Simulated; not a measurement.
In doubt: masses and optical values from hybrid runs of this build are listed as unsure, which bears on the screening that GW takes from such a start; one-shot GW on d or f shells is unsure, so the values of those runs are not to be relied on.

Rows from a G0W0 calculation on TaAgO3 (R3c) (G0W0 on HSE06, plane waves, PAW; PAW set soft_1; 4×4×4 mesh, 258 empty bands, screening to 96 eV, PAW set soft_1 files), in eV. Spin-orbit coupling is left out.

```csv
row,k,band,start,Σx,Σc at the solution,Vxc
A,Γ,c1,14.015,-13.185,-4.283,-18.002
B,"(0.000, -0.500, -0.500)",c2,15.792,-14.369,-4.427,-19.481
C,"(0.000, -0.500, -0.500)",c1,13.866,-12.713,-4.413,-17.662
D,Γ,v1,10.340,-29.407,4.517,-25.246
E,"(0.000, -0.500, -0.500)",v1,10.333,-31.954,4.521,-27.628
F,Γ,c2,14.041,-13.616,-4.311,-18.480
```

Q: Work out each quasiparticle level and how far it moved.

The quasiparticle equation reads E = start + Σx + Σc(E) − Vxc.

```csv
row,E (eV),shift (eV)
A,14.547,+0.533
B,16.477,+0.685
C,14.401,+0.536
D,10.696,+0.356
E,10.529,+0.195
F,14.594,+0.553
```

Limits: not at the basis limit; d shell near the gap, gap tends to lie low; no spin-orbit coupling.

Run time: 18 s on 1 × NVIDIA GB200 with 24 threads of Arm Neoverse V2, shared host (G0W0, HSE06, TaAgO3, 10 atoms, k-mesh 4×4×4, cutoff 420 eV, 258 empty bands, screening cutoff 96 eV, contour deformation).

[Paths, hosts, dates, memory and timing lines, banners, echoed tables and standing remarks are left out of the program output.]

[Logs are printed without paths, hosts, clocks, repeated set-up lines and the standing remarks that a program may print on its own settings, such as how far it seeks lower states.]

[Runs of the session that timed out or met a known fault of the program may be left out.]

[Cells called generated may have been cut or substituted from an entry of the Crystallography Open Database or the Materials Project.]

[Hosts, paths, dates, database ids (printed as entryN), source tags and the programs' standing remarks are cut or masked in the printed files.]
